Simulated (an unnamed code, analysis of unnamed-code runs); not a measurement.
# Pb_Na in monolayer NaHO: energy, spin and levels, part 2 of 3

Question: what does Pb_Na cost in monolayer NaHO, which spin state does it take, and where do its states lie against the vacuum level? Model: a cell of 96 host atoms with 1 Na taken out and 1 Pb put in, with vacuum above and below.

unnamed code; plane-wave PAW DFT, PBE; supercells relaxed in a periodic cell with vacuum, the primitive cell and the final single points with the Coulomb interaction cut along the normal.

So far. Step 4 (Band edges against the vacuum level): The band edges were searched for over the zone, on the density of this mesh. The valence top lies 4.14 eV and the conduction bottom 1.34 eV below the vacuum level: a gap of 2.80 eV.

## (5) Relaxing the neutral defect

Level of this step: plane-wave PAW DFT, PBE, fully periodic cell with vacuum; relaxation of a defect in a monolayer at fixed charge, a uniform background where charged (unnamed code).

Atoms start from random displacements, so no symmetry is imposed. The relaxation runs in a plain periodic cell, 19 Å high against 36 Å with the cut-off, with 14 Å between the perfect sheet and its image; that is cheaper, but a defect with a dipole feels the field of its images there. The electron count is odd, and the moment is held at 1 μB.

q0_M1.relax/input.yaml reads:

```yaml
crystal:
  lattice:
    - [13.66665448, 0.0, 0.0]
    - [0.0, 13.6647606, 0.0]
    - [0.0, 0.0, 19.0]
  atoms:
    - { symbol: Na, position: [0.0, 0.0, 0.44685204] }
    - { symbol: Na, position: [0.125, 0.125, 0.55314796] }
[... 9 atom lines left out ...]
    - { symbol: O, position: [0.125, 0.375, 0.43006393] }
[... 5 atom lines left out ...]
    - { symbol: O, position: [0.125, 0.625, 0.43006393] }
[... 11 atom lines left out ...]
    - { symbol: O, position: [0.375, 0.125, 0.43006393] }
    - { symbol: Na, position: [0.25, 0.25, 0.44685204] }
    - { symbol: Na, position: [0.375, 0.375, 0.55314796] }
[... 1 atom line left out ...]
    - { symbol: H, position: [0.375, 0.375, 0.37908388] }
    - { symbol: O, position: [0.25, 0.25, 0.56993607] }
    - { symbol: O, position: [0.375, 0.375, 0.43006393] }
    - { symbol: Na, position: [0.25, 0.5, 0.44685204] }
    - { symbol: Na, position: [0.375, 0.625, 0.55314796] }
    - { symbol: H, position: [0.25, 0.5, 0.62091612] }
    - { symbol: H, position: [0.375, 0.625, 0.37908388] }
    - { symbol: O, position: [0.25, 0.5, 0.56993607] }
    - { symbol: O, position: [0.375, 0.625, 0.43006393] }
    - { symbol: Na, position: [0.25, 0.75, 0.44685204] }
[... 2 atom lines left out ...]
    - { symbol: H, position: [0.375, 0.875, 0.37908388] }
    - { symbol: O, position: [0.25, 0.75, 0.56993607] }
    - { symbol: O, position: [0.375, 0.875, 0.43006393] }
[... 5 atom lines left out ...]
    - { symbol: O, position: [0.625, 0.125, 0.43006393] }
    - { symbol: Na, position: [0.5, 0.25, 0.44685204] }
    - { symbol: Na, position: [0.625, 0.375, 0.55314796] }
    - { symbol: H, position: [0.5, 0.25, 0.62091612] }
    - { symbol: H, position: [0.625, 0.375, 0.37908388] }
    - { symbol: O, position: [0.5, 0.25, 0.56993607] }
    - { symbol: O, position: [0.625, 0.375, 0.43006393] }
    - { symbol: Pb, position: [0.5, 0.5, 0.44685204] }
    - { symbol: Na, position: [0.625, 0.625, 0.55314796] }
    - { symbol: H, position: [0.5, 0.5, 0.62091612] }
    - { symbol: H, position: [0.625, 0.625, 0.37908388] }
    - { symbol: O, position: [0.5, 0.5, 0.56993607] }
    - { symbol: O, position: [0.625, 0.625, 0.43006393] }
    - { symbol: Na, position: [0.5, 0.75, 0.44685204] }
[... 1 atom line left out ...]
    - { symbol: H, position: [0.5, 0.75, 0.62091612] }
    - { symbol: H, position: [0.625, 0.875, 0.37908388] }
    - { symbol: O, position: [0.5, 0.75, 0.56993607] }
    - { symbol: O, position: [0.625, 0.875, 0.43006393] }
[... 6 atom lines left out ...]
    - { symbol: Na, position: [0.75, 0.25, 0.44685204] }
[... 3 atom lines left out ...]
    - { symbol: O, position: [0.75, 0.25, 0.56993607] }
    - { symbol: O, position: [0.875, 0.375, 0.43006393] }
    - { symbol: Na, position: [0.75, 0.5, 0.44685204] }
[... 1 atom line left out ...]
    - { symbol: H, position: [0.75, 0.5, 0.62091612] }
[... 1 atom line left out ...]
    - { symbol: O, position: [0.75, 0.5, 0.56993607] }
    - { symbol: O, position: [0.875, 0.625, 0.43006393] }
    - { symbol: Na, position: [0.75, 0.75, 0.44685204] }
[... 3 atom lines left out ...]
    - { symbol: O, position: [0.75, 0.75, 0.56993607] }
    - { symbol: O, position: [0.875, 0.875, 0.43006393] }
basis:
  ecutwfc: 420
  xc_grid: 2
hamiltonian:
  xc: pbe
kpoints:
  mp_grid: { grid: [1, 1, 1] }
magnetization:
  spin_polarized: true
  initial_magnetization: 1
  spin_locking: { lock_magnetization: hard }
scf:
  occupations: { method: fixed }
  max_iter: 100
output:
  forces: true
relax:
  f_tol: 0.02
  max_steps: 80
  random_displacement: { amplitude: 0.03, seed: 4194 }
```

Run with:

```console
dft run input.yaml --threads 4 --pin off --max-ram 15073MiB --backend cpu --events-out ev --progress --plain --runs-dir out
```

Numbers of over 12 decimals in the logs are rounded to 6 here.

Log:

```text
[...]
Crystal: 96 atoms, lattice volume = 3548.280 Å³
Basis set: ecut = 420 eV, 69311 PW (Γ), exchange–correlation on 192×192×256 points (8 copies of the dense FFT grid, shifted against one another)
Bands: 355, of which v1, the nominal top of the filled ones, is band 259 counted from 1 (258 counted from 0)
Symmetry: 1 space group operations
k-points: 1
[...]
Starting moments: Σ|m| = 1 μB on 96 of 96 sites
[...]
SCF iter   1: F=—  HF=-76784.388150 eV  |F-HF|=—  |Δ(HF+E_count)|=         —  Δρ=3.97e-2 (↑3.93e-2 ↓3.97e-2)  dr2=2.85e2  dr2_m=8.53e-3  M=1.000 μB ∫|m|=1.005 μB  β_m=0.30  ethr=3.10e-3  ⟨swp⟩=5.0  Hψ=2266  notcnv=0  defer=184
[...]
spin=Collinear: Resta preconditioning applied to the charge; magnetization (m = ρ↑ − ρ↓) channel mixes plain (no charge-response kernel on spin).
SCF iter   2: F=—  HF=-76702.870392 eV  |F-HF|=—  |Δ(HF+E_count)|=    8.15e1  Δρ=1.31e-2 (↑1.28e-2 ↓1.31e-2)  dr2=2.94e1  dr2_m=2.49e-2  M=1.000 μB ∫|m|=1.022 μB  β_m=0.35  ethr=3.10e-3  ⟨swp⟩=3.5  Hψ=1210  notcnv=0  defer=183
[...]
SCF iter  17: F=-76693.941990 eV  HF=-76693.941990 eV  |F-HF|=6.31e-8  |Δ(HF+E_count)|=   8.48e-9  Δρ=8.39e-7 (↑8.39e-7 ↓6.54e-7)  dr2=1.85e-7  dr2_m=9.56e-9  M=1.000 μB ∫|m|=1.031 μB  ethr=9.40e-10  ⟨swp⟩=2.5  Hψ=988  notcnv=0
SCF 1 converged in 17 iterations: F = -76693.941990 eV  dr2 = 1.85e-7
[...]
relax step   1: F+E_penalty+E_count = -76693.94199028 eV  Δ(F+E_penalty+E_count) = +0.000e0 eV  max|allowed force component| = 2.516e0 eV/Å  Δτ_max = 0.0000 Å  (17 SCF iters, dr2 threshold 1.00e-5 eV, accepted)
[...]
relax step   2: F+E_penalty+E_count = -76694.95420228 eV  Δ(F+E_penalty+E_count) = -1.012e0 eV  max|allowed force component| = 6.027e-1 eV/Å  Δτ_max = 0.1946 Å  (7 SCF iters, dr2 threshold 1.00e-4 eV, accepted)
relax step   3: F+E_penalty+E_count = -76695.08671108 eV  Δ(F+E_penalty+E_count) = -1.325e-1 eV  max|allowed force component| = 5.401e-1 eV/Å  Δτ_max = 0.1685 Å  (7 SCF iters, dr2 threshold 2.27e-5 eV, accepted)
relax step   4: F+E_penalty+E_count = -76695.17318158 eV  Δ(F+E_penalty+E_count) = -8.647e-2 eV  max|allowed force component| = 3.656e-1 eV/Å  Δτ_max = 0.1947 Å  (8 SCF iters, dr2 threshold 1.82e-5 eV, accepted)
relax step   5: F+E_penalty+E_count = -76695.26589690 eV  Δ(F+E_penalty+E_count) = -9.272e-2 eV  max|allowed force component| = 3.783e-1 eV/Å  Δτ_max = 0.2000 Å  (7 SCF iters, dr2 threshold 6.13e-5 eV, accepted)
relax step   6: F+E_penalty+E_count = -76695.31732889 eV  Δ(F+E_penalty+E_count) = -5.143e-2 eV  max|allowed force component| = 3.335e-1 eV/Å  Δτ_max = 0.1912 Å  (6 SCF iters, dr2 threshold 6.56e-5 eV, accepted)
relax step   7: F+E_penalty+E_count = -76695.34631327 eV  Δ(F+E_penalty+E_count) = -2.898e-2 eV  max|allowed force component| = 2.629e-1 eV/Å  Δτ_max = 0.0865 Å  (6 SCF iters, dr2 threshold 8.64e-5 eV, accepted)
relax step   8: F+E_penalty+E_count = -76695.34954581 eV  Δ(F+E_penalty+E_count) = -3.233e-3 eV  max|allowed force component| = 3.046e-2 eV/Å  Δτ_max = 0.1089 Å  (6 SCF iters, dr2 threshold 4.29e-5 eV, accepted)
relax step   9: F+E_penalty+E_count = -76695.34955027 eV  Δ(F+E_penalty+E_count) = -4.451e-6 eV  max|allowed force component| = 3.014e-2 eV/Å  Δτ_max = 0.0000 Å  (5 SCF iters, accepted)
relax step  10: F+E_penalty+E_count = -76695.35489759 eV  Δ(F+E_penalty+E_count) = -5.347e-3 eV  max|allowed force component| = 4.549e-2 eV/Å  Δτ_max = 0.0747 Å  (9 SCF iters, accepted)
relax step  11: F+E_penalty+E_count = -76695.35840467 eV  Δ(F+E_penalty+E_count) = -3.507e-3 eV  max|allowed force component| = 4.549e-2 eV/Å  Δτ_max = 0.0359 Å  (7 SCF iters, dr2 threshold 2.03e-6 eV, accepted)
relax step  12: F+E_penalty+E_count = -76695.35934623 eV  Δ(F+E_penalty+E_count) = -9.416e-4 eV  max|allowed force component| = 2.345e-3 eV/Å  Δτ_max = 0.0255 Å  (6 SCF iters, dr2 threshold 2.07e-6 eV, accepted)
[...]
relax step  13: F+E_penalty+E_count = -76695.35934629 eV  Δ(F+E_penalty+E_count) = -5.924e-8 eV  max|allowed force component| = 2.335e-3 eV/Å  Δτ_max = 0.0000 Å  (4 SCF iters, accepted)
SCF converged after 4 iterations
Magnetization: 1.0000 μB (259.0000 up, 258.0000 down)
Absolute magnetization: 1.0483 μB (∫|ρ↑−ρ↓|, with the PAW one-centre terms)
[...]
Per-site moments (μB) at R_I (Å): [(3.075944325456646e-6, 0.960517), (1.3126064949222049e-5, 0.972644), (8.862524792302825e-7, 0.399493), [... 93 left out ...]
Free energy (F): -76695.359346 eV
[...]
Internal energy: -76695.359346 eV  (E = F + TS)
E sigma→0 (E₀):  -76695.359346 eV
Fermi energy:    -0.127648 (↑ -0.127648, ↓ -2.329164) eV
[...]
--- Forces (eV/Å), atoms counted from 1 ---
  atom   1  Na     0.00005331     0.00003227     0.00022336
  atom   2  Na    -0.00030267    -0.00014571    -0.00008195
  [... 31 atoms left out ...]
  atom  34  H      0.00026769     0.00025875     0.00015149
  [... 1 atom left out ...]
  atom  36  O     -0.00074949    -0.00093306     0.00077736
  [... 3 atoms left out ...]
  atom  40  H      0.00012037    -0.00019369    -0.00009017
  [... 1 atom left out ...]
  atom  42  O     -0.00039412     0.00072815     0.00124591
  [... 15 atoms left out ...]
  atom  58  H     -0.00028712     0.00012405     0.00015327
  [... 1 atom left out ...]
  atom  60  O      0.00118222    -0.00096152     0.00092867
  atom  61  Pb    -0.00041985    -0.00009118    -0.00008291
  [... 2 atoms left out ...]
  atom  64  H     -0.00021250    -0.00013969     0.00038396
  atom  65  O      0.00065998     0.00016872    -0.00233551
  atom  66  O      0.00142162     0.00133389     0.00030634
  [... 30 atoms left out ...]
  max |Σ_I F_I| component: 5.52e-5 eV/Å
--- Relaxed structure (13 steps of the walk, 13 accepted, 0 SCFs on fresh bases) ---
  F+E_penalty+E_count = -76695.35934629 eV   max|allowed force component| = 2.335e-3 eV/Å
  atoms:
    - { symbol: Na, position: [-4.033176510898333e-6, -8.286614335720512e-5, 0.453286] }
    - { symbol: Na, position: [0.125245, 0.125156, 0.558672] }
    [... 31 atoms left out ...]
    - { symbol: H, position: [0.357534, 0.357439, 0.371818] }
    [... 1 atom left out ...]
    - { symbol: O, position: [0.368989, 0.368918, 0.421525] }
    [... 3 atoms left out ...]
    - { symbol: H, position: [0.357550, 0.642402, 0.371818] }
    [... 1 atom left out ...]
    - { symbol: O, position: [0.368986, 0.630921, 0.421527] }
    [... 15 atoms left out ...]
    - { symbol: H, position: [0.642469, 0.357473, 0.371831] }
    [... 1 atom left out ...]
    - { symbol: O, position: [0.630983, 0.368934, 0.421537] }
    - { symbol: Pb, position: [0.499992, 0.499918, 0.400831] }
    [... 2 atoms left out ...]
    - { symbol: H, position: [0.642449, 0.642369, 0.371855] }
    - { symbol: O, position: [0.499990, 0.499906, 0.591670] }
    - { symbol: O, position: [0.630978, 0.630901, 0.421562] }
    [... 30 atoms left out ...]
```

Wall time 9 min (4 threads of Arm Neoverse V2, shared host); peak memory 5.6 GiB; 35 min of CPU time.

In the next tables energies count from the displaced start, and moves from the positions in the input.

Step by step:

```
step  energy less that of the first step (eV)  largest force component (eV/Å)
   1                                   0.0000                          2.5158
   2                                  -1.0122                          0.6027
   3                                  -1.1447                          0.5401
   4                                  -1.2312                          0.3656
   5                                  -1.3239                          0.3783
   6                                  -1.3753                          0.3335
   7                                  -1.4043                          0.2629
   8                                  -1.4076                          0.0305
   9                                  -1.4076                          0.0301
  10                                  -1.4129                          0.0455
  11                                  -1.4164                          0.0455
  12                                  -1.4174                          0.0023
  13                                  -1.4174                          0.0023
```

The atoms that moved most (Å, from the sites as typed, ahead of the random displacement, the mean shift of all atoms taken out):

```
atom      dx      dy      dz  length
Pb61   0.000   0.000  -0.877   0.877
 H63   0.001  -0.001   0.415   0.415
 O65   0.000   0.000   0.411   0.411
 H34  -0.239  -0.239  -0.140   0.366
 H40  -0.239   0.239  -0.140   0.366
 H58   0.239  -0.238  -0.140   0.365
 H64   0.238   0.238  -0.140   0.365
 O42  -0.082   0.082  -0.164   0.201
```

The atoms nearest to the centre after the run:

```
atom  distance (Å)
Pb61         0.874
 O66         2.576
 O42         2.576
 O60         2.577
 O36         2.578
 O65         2.752
Na38         3.042
Na62         3.043
Na32         3.044
Na56         3.044
 H64         3.099
 H40         3.100
 H58         3.101
 H34         3.101
```

With the common shift of the atoms taken out, the largest displacement is 0.88 Å, and the sheet with its defect is 0.56 Å thicker than the perfect one.

(Part 2 of 3 ends here.)

[Logs are printed without paths, hosts, clocks, repeated set-up lines and the standing remarks that a program may print on its own settings, such as how far it seeks lower states.]

[Hosts, paths, dates, database ids (printed as entryN), source tags and the programs' standing remarks are cut or masked in the printed files.]

[Maps of the electrostatic potential energy from the unnamed code leave out the sawtooth potential of an applied field or a dipole correction, so their vacuum need not be flat.]
